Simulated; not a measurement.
# Sb2Ru (Pnnm): a band-gap study from r2SCAN to G0W0 at the band limit, part 2 of 2

Wanted: the gap of Sb2Ru (Pnnm) by functionals, hybrids and G0W0, carried to the basis limit, with what remains uncertain.

Density functionals, hybrids, G0W0, plane waves, PAW. Known limits of the many-body steps: not at the basis limit; no spin polarisation; d states lean on the start; no spin-orbit coupling; coarse k mesh.

So far. Step 7 (G0W0, 4×4×6 mesh, 750 empty bands, screening to 190 eV …): Against the run with 4×4×6 mesh, 330 empty bands, screening to 110 eV, hard PAW files, the gap moves by −0.04 eV. Step 8 (G0W0, 4×4×6 mesh, 1272 empty bands, screening to 270 …): Against the run with 4×4×6 mesh, 750 empty bands, screening to 190 eV, hard PAW files, the gap moves by −0.05 eV.

In doubt: masses and optical values from hybrid runs of this build are listed as unsure (step 10), which bears on the screening that GW takes from such a start.

## (8) G0W0, 4×4×6 mesh, 1272 empty bands, screening to 270 eV, hard PAW files (continued)

The parts of the quasiparticle energy at the two band edges (eV; QP = start + Σx + Σc − Vxc):

| run | edge | start | Σx | Σc | Vxc | Z | QP |
| --- | --- | --- | --- | --- | --- | --- | --- |
| 388 bands | valence top | 16.16 | -16.85 | 0.94 | -15.83 | 0.78 | 16.08 |
| 388 bands | conduction bottom | 16.40 | -18.69 | -3.04 | -22.21 | 0.73 | 16.88 |
| 808 bands | valence top | 16.16 | -16.85 | 0.77 | -15.83 | 0.78 | 15.91 |
| 808 bands | conduction bottom | 16.40 | -18.69 | -3.25 | -22.21 | 0.72 | 16.67 |
| 1330 bands | valence top | 16.16 | -16.85 | 0.70 | -15.83 | 0.78 | 15.84 |
| 1330 bands | conduction bottom | 16.40 | -18.69 | -3.37 | -22.21 | 0.72 | 16.55 |

## (9) G0W0@r2SCAN, 4×4×8 mesh, 330 empty bands, screening to 110 eV, hard PAW files

Only the mesh changes. It samples the long-range screening, which converges on its own terms. Bands and cutoff differ from the step before, so it is read against an earlier run that matches them.

File input.yaml:

```yaml
crystal:
  lattice:
    - [5.9514, 0.0, 0.0]
    - [0.0, 6.6743, 0.0]
    - [0.0, 0.0, 3.179]
  atoms:
    - { symbol: Sb, position: [0.1812, 0.359, 0.0] }
    - { symbol: Sb, position: [0.8188, 0.641, 0.0] }
    - { symbol: Sb, position: [0.6812, 0.141, 0.5] }
    - { symbol: Sb, position: [0.3188, 0.859, 0.5] }
    - { symbol: Ru, position: [0.0, 0.0, 0.0] }
    - { symbol: Ru, position: [0.5, 0.5, 0.5] }
kpoints:
  mp_grid: { grid: [4, 4, 8] }
hamiltonian:
  xc: r2scan
  pseudopotentials: { kind: paw, source: dft }
scf:
  occupations: { method: fixed }
gw:
  n_empty_bands: 330
  ecut_chi: 110.0
  qp_bands: [v2, c2]
  qp_kpoints: band_edges
  screening: { model: contour_deformation }
```

Run with:

```console
> dft run input.yaml --threads 4 --pin off --max-ram 138240MiB --backend cuda --events-out ev --progress --plain --runs-dir out --devices 1 --max-vram 26GiB
```

Run time: 6 min. Hardware: 1 × NVIDIA H100 80GB HBM3 (shared by 3 runs) with 4 threads of AMD EPYC 7R13 (Zen 3), shared host; peak memory 5.6 GiB; 11 min of CPU time.

Numbers from this step:

* bands summed: 388
* RPA ε∞ on this mesh (eigenvalues): 16.04, 20.59, 26.06
* plane waves in the screening matrix: 333
* G0W0 gap on the mesh: 0.6445 eV
* k of the valence top: -0.5, -0.5, -0.5
* k of the conduction bottom: 0, 0, 0.25
* starting gap on the mesh: 0.1828 eV
* least direct G0W0 gap on the computed points: 0.9627 eV

Against the run with 4×4×6 mesh, 330 empty bands, screening to 110 eV, hard PAW files, the gap moves by −0.15 eV, while the start moved by −0.05 eV. A band edge is found at another k point on this mesh.

## (10) G0W0@HSE06, 4×4×6 mesh, 750 empty bands, screening to 190 eV, hard PAW files

One-shot GW remembers its start. Another functional's orbitals and levels show by how much. Bands and cutoff differ from the step before, so it is read against an earlier run that matches them.

This step: G0W0 on HSE06, plane waves, PAW.

Changes to input.yaml since step 9:

```diff
@@ -13,5 +13,5 @@
 kpoints:
-  mp_grid: { grid: [4, 4, 8] }
+  mp_grid: { grid: [4, 4, 6] }
 hamiltonian:
-  xc: r2scan
+  xc: hse06
   pseudopotentials: { kind: paw, source: dft }
@@ -20,4 +20,4 @@
 gw:
-  n_empty_bands: 330
-  ecut_chi: 110.0
+  n_empty_bands: 750
+  ecut_chi: 190.0
   qp_bands: [v2, c2]
```

Elapsed: 9.8 min, on 1 × NVIDIA H100 80GB HBM3 (shared by 3 runs) with 4 threads; peak memory 8.3 GiB; 16 min of CPU time.

Numbers from this step:

```yaml
bands_summed: 808
rpa_eps_infinity_on_this_mesh_eigenvalues: 13.49, 16.44, 18.64
plane_waves_in_the_screening_matrix: 769
g0w0_gap_on_the_mesh: 0.9070 eV
k_of_the_valence_top: -0.5, -0.5, -0.5
k_of_the_conduction_bottom: 0, 0, 0.3333
starting_gap_on_the_mesh: 0.6312 eV
least_direct_g0w0_gap_on_the_computed_points: 1.356 eV
```

Against the run with 4×4×6 mesh, 750 empty bands, screening to 190 eV, hard PAW files on r2SCAN, the gap moves by +0.15 eV, while the start moved by +0.40 eV.

## (11) The ladder

Times are wall times on 1 × NVIDIA H100 80GB HBM3 (shared by 3 runs) with 4 threads of AMD EPYC 7R13 (Zen 3), shared host, good to a factor of about two. G0W0 rows are gaps on the mesh, lowered by the amount that the mesh misses the start's edges, a rough step that assumes the same correction there.

| level | gap (eV) | least direct gap (eV) | time |
| --- | --- | --- | --- |
| r2SCAN | 0.17 | 0.65 | 7.4 s |
| r2SCAN+SOC | 0.20 | 0.67 | 16 s |
| HSE06 | 0.49 | 0.94 | 20 s |
| HSE06+SOC | 0.52 | 0.96 | 75 s |
| G0W0@r2SCAN (330 empty bands, hard PAW) | 0.74 | - | 3.3 min |
| G0W0@r2SCAN (750 empty bands, hard PAW) | 0.70 | - | 6.9 min |
| G0W0@r2SCAN (1272 empty bands, hard PAW) | 0.65 | - | 14 min |
| G0W0@r2SCAN (330 empty bands, 4×4×8, hard PAW) | 0.63 | - | 6 min |
| G0W0@HSE06 (750 empty bands, hard PAW) | 0.76 | - | 9.8 min |

## (12) Adding up the best estimate

| term | eV | running total (eV) |
| --- | --- | --- |
| G0W0 on the mesh, top rung | 0.708 | 0.708 |
| to the limit, by a line in one over the bands through the two top rungs | −0.075 | 0.633 |
| band edges off the mesh (read on other files, so rough) | −0.062 | 0.572 |
| spin-orbit change, from r2SCAN | +0.026 | 0.597 |

Changes that are not added in, each against a run with equal bands and cutoff:

| change | eV |
| --- | --- |
| start HSE06 | +0.15 |

## (13) Outcome

```yaml
r2scan_gap: 0.17 eV, indirect
hse06: 0.49 eV
g0w0_top_rung_on_the_mesh: 0.71 eV
best_estimate_g0w0_r2scan_with_spin_orbit_change: 0.60 eV
gw_settings_of_the_top_rung: 4×4×6 mesh, 1272 empty bands, screening to 270 eV, hard PAW files
known_limits: one-shot GW, static lattice; no spin polarisation; d states lean on the start; coarse k mesh
```

What this shows: The best estimate for G0W0@r2SCAN is 0.60 eV, indirect by r2SCAN+SOC, against 0.20 eV at the start (both with spin-orbit coupling). The pair of rungs below gives a limit +0.09 eV away. The term for edges off the mesh assumes that the correction there equals that on the mesh, which is rough. Of the changes left open the largest, +0.15 eV, comes from starting at HSE06. Among the functionals HSE06 comes nearest: −0.09 eV from the estimate without its spin-orbit term (0.57 eV). All runs took 42 min, 95 % of it in G0W0. Against experiment, by the best estimate: the gap of 0.60 eV lies +0.31 eV from the measured 0.29 eV (transport, 2009). The calculation has static nuclei and no excitons; a measured gap holds zero-point and thermal motion, which mostly lowers it. Since the estimate itself misses experiment by 0.31 eV, nearness to it is no verdict on a functional. The 4×4×6 mesh is coarse for this cell (its supercell is 19 Å along the shortest edge). The RPA ε∞ on it, from the r2SCAN start, is 16.78, 20.52 and 26.16; such meshes misread the long-range screening, most where the gap is narrow. The runs have no spin polarisation. For a closed low-spin shell that is the natural state; where a d or f shell is open it is a constraint, and the gap is then not the crystal's own. With d states at the gap, one-shot GW leans hard on its start.

[Paths, hosts, dates, memory and timing lines, banners, echoed tables and standing remarks are left out of the program output.]

[Logs are printed without paths, hosts, clocks, repeated set-up lines and the standing remarks that a program may print on its own settings, such as how far it seeks lower states.]

[Runs of the session that timed out or met a known fault of the program may be left out.]

[Cells called generated may have been cut or substituted from an entry of the Crystallography Open Database or the Materials Project.]

[Hosts, paths, dates, database ids (printed as entryN), source tags and the programs' standing remarks are cut or masked in the printed files.]
